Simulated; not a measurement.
# MgVCl2O: what the settings do to the optical spectrum, part 2 of 2

How far do the settings move the optical read-outs of MgVCl2O?

DFT, PBE+U, plane-wave PAW, default files, scalar-relativistic, independent-particle optical response without local fields.

So far. Step 4 (Functional r2SCAN): The static polarisability goes from 1.16 to 1.00 Å, the least direct gap goes from 2.66 to 3.76 eV, the onset goes from 4.53 to 5.53 eV and the strongest peak goes from 8.82 to 9.65 eV, at 1.9 times the base run's time. Step 6 (Functional PBEsol): The static polarisability goes from 1.16 to 1.19 Å, the least direct gap goes from 2.66 to 2.45 eV, the onset goes from 4.53 to 5.02 eV and the strongest peak goes from 8.82 to 8.75 eV, at about the same cost.

## 7. Coarser mesh, 4×6×1

The spectrum is a sum over the zone, so the mesh is the first thing to converge.

This step: DFT, PBE+U, plane-wave PAW, default files, scalar-relativistic, independent-particle optical response without local fields.

input.yaml reads:

```yaml
crystal:
  lattice:
    - [4.3070520118, 0.0, 0.0]
    - [0.0, 3.9216763561, 0.0]
    - [0.0, 0.0, 30.3770163883]
  atoms:
    - { symbol: V, position: [0.4994709881, 0.0, 0.316950042], spin: 2.0 }
    - { symbol: Cl, position: [0.4993469884, 0.5, 0.3709096889] }
    - { symbol: Cl, position: [0.4996107974, 0.5, 0.2627728217] }
    - { symbol: Mg, position: [-0.0006144992, 0.5, 0.3165195687] }
    - { symbol: O, position: [-0.0004537846, 0.0, 0.3167452747] }
  periodic: [true, true, false]
magnetization:
  spin_polarized: true
kpoints:
  mp_grid: { grid: [6, 7, 1] }
scf:
  occupations: { method: gaussian, width: 0.02 }
hamiltonian:
  xc: pbe
  pseudopotentials: { kind: paw }
  hubbard: [{ species: V, l: d, u_eff: 3.25 }]
output:
  optics:
    e_range: [0, 15]
    de: 0.05
    sigma: 0.1
    nscf_kmesh: { grid: [4, 6, 1] }
    bands: { spectra_wanted_up_to: 15 }
```

Run with:

```
> dft run input.yaml --threads 4 --pin off --max-ram 8192MiB --backend cpu --events-out ev --progress --plain --runs-dir out
```

Numbers of over 12 decimals in the logs are rounded to 6 here.

The program printed:

```text
[...]
Crystal: 5 atoms, lattice volume = 513.094 Å³
Basis set: ecut = 420 eV, 10055 PW (Γ)
Bands: 28, of which v1, the nominal top of the filled ones, is band 22 counted from 1 (21 counted from 0)
[...]
k-points: 16 of 42 (time reversal used)
[...]
SCF 1 converged in 19 iterations: F = -7566.898487 eV  dr2 = 5.81e-12
[...]
SCF converged after 19 iterations
Magnetization: 3.0000 μB (23.0000 up, 20.0000 down)
[...]
Free energy (F): -7566.898487 eV
[...]
Fermi energy:    -3.843909 eV
[...]
(head of the table of spectra)
# eps_inf(xx yy zz) = 1.480350 1.491461 1.436047
# eps_inf_bands = all
# eps_inf_summed_bands(xx yy zz) = 1.467903 1.478710 1.422389
# eps_inf_completed(xx yy zz) = 1.480350 1.491461 1.436047
# k_sum = mesh_cells
# eps2_relative_error = 0.0007
# eps_inf_relative_error = 0.0050
# f_sum_n_eff(xx yy zz) = 22.869297 22.828979 22.251546 of n_electrons = 43.000000
# f_sum_n_eff_momentum_only(xx yy zz) = 24.147167 24.173439 23.615959
# n_bands = 111
# n_bands_set_by = photon_energy
# valid_up_to_ev = 21.147623
# evaluated_top_ev = 99.200000
# all_electron_strengths = true
# band_completion = completed
# lanczos_steps = 7
# wanted_up_to_ev = 15.000000
# change_inside_cells = 0.0006 (estimated)
```

Elapsed: 75 s, on 4 threads of Intel Xeon Platinum 8488C (Sapphire Rapids), shared host; peak memory 2.6 GiB.

Read-outs, printed or worked out from the files:

| Quantity | Value |
| --- | --- |
| absolute magnetization | 3.123 μB |
| site moments | 2.243, -0.003004, -0.003212, 0.002161, 0.03224 μB |
| static polarisability along x | 1.161 Å |
| onset (0.5 % absorbance, or the direct gap if higher) | 4.529 eV |
| strongest absorbance peak | 8.821 eV |
| peak absorbance | 12.74 % |
| least direct gap on the mesh | 2.676 eV |
| spectra valid up to | 21.15 eV |
| program's estimate of the k-sum error in Im epsilon | 0.07 % |
| electrons in the f-sum | 22.87 |

The absorbance of the free sheet, E ∥ x has structure finer than the step of the table below, so its rows give means over 0.5 eV, whole bins alone (the curve runs from 0 to 15 eV). Peaks (eV: height): base run 6.95: 10.1, 8.80: 12.7, 9.85: 10.1, 11.35: 12.6, 13.70: 11.4; coarser mesh, 4×6×1 6.95: 10.1, 8.80: 12.7, 9.85: 10.1, 11.35: 12.6, 13.70: 11.4.

The runs together, line E ∥ x. The absorbance of the free sheet, E ∥ x by photon energy; means over each step:

| photon energy (eV) | base run (%) | coarser mesh, 4×6×1 (%) |
| --- | --- | --- |
| 2.0 | 0 | 0 |
| 2.5 | 0.00878 | 0.00879 |
| 3.0 | 0.0192 | 0.0192 |
| 3.5 | 0.00266 | 0.00268 |
| 4.0 | 0.00966 | 0.00973 |
| 4.5 | 0.354 | 0.354 |
| 5.0 | 0.443 | 0.443 |
| 5.5 | 3.23 | 3.23 |
| 6.0 | 5.35 | 5.35 |
| 6.5 | 7.30 | 7.30 |
| 7.0 | 8.41 | 8.41 |
| 7.5 | 5.38 | 5.38 |
| 8.0 | 6.16 | 6.16 |
| 8.5 | 8.14 | 8.14 |
| 9.0 | 12.0 | 12.0 |
| 9.5 | 8.94 | 8.94 |
| 10.0 | 9.08 | 9.08 |
| 10.5 | 9.03 | 9.03 |
| 11.0 | 10.5 | 10.5 |
| 11.5 | 11.6 | 11.6 |
| 12.0 | 9.07 | 9.07 |
| 12.5 | 8.82 | 8.82 |
| 13.0 | 10.2 | 10.2 |
| 13.5 | 10.7 | 10.7 |
| 14.0 | 9.94 | 9.93 |
| 14.5 | 8.45 | 8.45 |

The static polarisability stays at 1.16 Å, the least direct gap goes from 2.66 to 2.68 eV, the onset stays at 4.53 eV and the strongest peak stays at 8.82 eV, in 34 % of the base run's time.

## 8. Biaxial strain, x -4.0 %, y -4.0 %

Deforming the cell changes overlaps and with them gaps and oscillator strengths.

Changes to input.yaml since step 7:

```diff
@@ -2,4 +2,4 @@
   lattice:
-    - [4.3070520118, 0.0, 0.0]
-    - [0.0, 3.9216763561, 0.0]
+    - [4.1347699313, 0.0, 0.0]
+    - [0.0, 3.7648093019, 0.0]
     - [0.0, 0.0, 30.3770163883]
@@ -15,3 +15,3 @@
 kpoints:
-  mp_grid: { grid: [6, 7, 1] }
+  mp_grid: { grid: [7, 7, 1] }
 scf:
@@ -27,3 +27,3 @@
     sigma: 0.1
-    nscf_kmesh: { grid: [4, 6, 1] }
+    nscf_kmesh: { grid: [10, 10, 1] }
     bands: { spectra_wanted_up_to: 15 }
```

The program printed:

```text
[...]
Crystal: 5 atoms, lattice volume = 472.867 Å³
Basis set: ecut = 420 eV, 9281 PW (Γ)
Bands: 28, of which v1, the nominal top of the filled ones, is band 22 counted from 1 (21 counted from 0)
[...]
k-points: 16 of 49 (time reversal used)
[...]
SCF 1 converged in 18 iterations: F = -7566.676393 eV  dr2 = 8.47e-12
[...]
SCF converged after 18 iterations
Magnetization: 3.0000 μB (23.0000 up, 20.0000 down)
[...]
Free energy (F): -7566.676393 eV
[...]
Fermi energy:    -3.528265 eV
[...]
(head of the table of spectra)
# eps_inf(xx yy zz) = 1.487818 1.505083 1.458367
# eps_inf_bands = all
# eps_inf_summed_bands(xx yy zz) = 1.474767 1.491498 1.444260
# eps_inf_completed(xx yy zz) = 1.487818 1.505083 1.458367
# k_sum = mesh_cells
# eps2_relative_error = 0.0007
# eps_inf_relative_error = 0.0046
# f_sum_n_eff(xx yy zz) = 23.011757 22.859737 22.392516 of n_electrons = 43.000000
# f_sum_n_eff_momentum_only(xx yy zz) = 24.194913 24.163878 23.762312
# n_bands = 108
# n_bands_set_by = photon_energy
# valid_up_to_ev = 21.206045
# evaluated_top_ev = 99.300000
# all_electron_strengths = true
# band_completion = completed
# lanczos_steps = 7
# wanted_up_to_ev = 15.000000
# change_inside_cells = 0.0003 (estimated)
```

Wall time 2.8 min (4 threads); peak memory 3.4 GiB; 9.3 min of CPU time.

Read-outs, printed or worked out from the files:

| Property | Result |
| --- | --- |
| absolute magnetization | 3.110 μB |
| site moments | 2.148, 0.002606, 0.002313, 0.003090, 0.04540 μB |
| static polarisability along x | 1.179 Å |
| onset (0.5 % absorbance, or the direct gap if higher) | 5.343 eV |
| strongest absorbance peak | 12.01 eV |
| peak absorbance | 13.35 % |
| least direct gap on the mesh | 2.558 eV |
| bands summed | 108 |
| spectra valid up to | 21.21 eV |
| electrons in the f-sum | 23.01 |

The atoms keep their fractional positions in the strained cell; they aren't relaxed.

The absorbance of the free sheet, E ∥ x has structure finer than the step of the table below, so its rows give means over 0.5 eV, whole bins alone (the curve runs from 0 to 15 eV). Peaks (eV: height): base run 6.95: 10.1, 8.80: 12.7, 9.85: 10.1, 11.35: 12.6, 13.70: 11.4; biaxial strain, x -4.0 %, y -4.0 % 7.15: 10.7, 9.10: 12.5, 9.75: 12.9, 12.00: 13.3, 14.20: 12.6, 14.90: 11.1.

The runs together, line E ∥ x. The absorbance of the free sheet, E ∥ x by photon energy; means over each step:

| photon energy (eV) | base run (%) | biaxial strain, x -4.0 %, y -4.0 % (%) |
| --- | --- | --- |
| 2.0 | 0 | 0 |
| 2.5 | 0.00878 | 0.0134 |
| 3.0 | 0.0192 | 0.00993 |
| 3.5 | 0.00266 | 0.00156 |
| 4.0 | 0.00966 | 0.00207 |
| 4.5 | 0.354 | 0.126 |
| 5.0 | 0.443 | 0.290 |
| 5.5 | 3.23 | 0.653 |
| 6.0 | 5.35 | 3.68 |
| 6.5 | 7.30 | 7.38 |
| 7.0 | 8.41 | 10.2 |
| 7.5 | 5.38 | 6.37 |
| 8.0 | 6.16 | 6.11 |
| 8.5 | 8.14 | 6.75 |
| 9.0 | 12.0 | 10.7 |
| 9.5 | 8.94 | 11.2 |
| 10.0 | 9.08 | 10.6 |
| 10.5 | 9.03 | 9.78 |
| 11.0 | 10.5 | 10.2 |
| 11.5 | 11.6 | 12.2 |
| 12.0 | 9.07 | 12.4 |
| 12.5 | 8.82 | 10.1 |
| 13.0 | 10.2 | 10.4 |
| 13.5 | 10.7 | 11.3 |
| 14.0 | 9.94 | 11.7 |
| 14.5 | 8.45 | 10.6 |

The static polarisability goes from 1.16 to 1.18 Å, the least direct gap goes from 2.66 to 2.56 eV, the onset goes from 4.53 to 5.34 eV and the strongest peak, at 8.82 eV before, now lies at 12.0 eV (another peak of like height takes the lead), in 76 % of the base run's time.

## 9. Runs side by side

Missteps, static runs and runs along another axis are left out of this table.

Times are for 4 threads of Intel Xeon Platinum 8488C (Sapphire Rapids), shared host. Results by setting:

| no. | run | least direct gap on the mesh (eV) | static polarisability along x (Å) | strongest absorbance peak (eV) | onset (0.5 % absorbance, or the direct gap if higher) (eV) | time | memory (GiB) |
| --- | --- | --- | --- | --- | --- | --- | --- |
| 1 | spectrum | 2.661 | 1.161 | 8.821 | 4.530 | 3.7 min | 3.6 |
| 2 | functional r2SCAN | 3.764 | 1.001 | 9.654 | 5.534 | 7 min | 5.1 |
| 3 | functional PBEsol | 2.451 | 1.190 | 8.754 | 5.025 | 3.7 min | 3.6 |
| 4 | coarser mesh, 4×6×1 | 2.676 | 1.161 | 8.821 | 4.529 | 75 s | 2.6 |
| 5 | biaxial strain, x -4.0 %, y -4.0 % | 2.558 | 1.179 | 12.01 | 5.343 | 2.8 min | 3.4 |

## 10. Summary of results

| Property | Result |
| --- | --- |
| static polarisability along x | 1.16 Å |
| onset (0.5 % absorbance, or the direct gap if higher) | 4.53 eV |
| strongest absorbance peak | 8.82 eV |
| peak absorbance | 12.7 % |

**Reading.** The static polarisability, missteps apart, moves most in “functional r2SCAN” (-14 %), “functional PBEsol” (+2 %) and “biaxial strain, x -4.0 %, y -4.0 %” (+2 %). It changes by under 1 % in “coarser mesh, 4×6×1”. The absorbance passes 0.5 % only at 4.53 eV, 1.87 eV above the least direct gap: the lowest transitions are weak or forbidden for this polarisation, or few states take part. Across the runs of step 9 the least direct gap on the mesh runs from 2.45 eV (functional PBEsol) to 3.76 eV (functional r2SCAN), while the wall time spans a factor of 5.6. Excitons and phonon-assisted transitions are missing, and so are local fields. In the base run ε includes the program's bounded estimate of what the bands above those summed add. The magnetic state comes from one start and need not be the lowest. In the base run the cell is 30.4 Å high, and the in-plane polarisability is (ε − 1) times that height over 4π; a run in another cell uses its own height.

[Logs are printed without paths, hosts, clocks, repeated set-up lines and the standing remarks that a program may print on its own settings, such as how far it seeks lower states.]

[Hosts, paths, dates, database ids (printed as entryN), source tags and the programs' standing remarks are cut or masked in the printed files.]
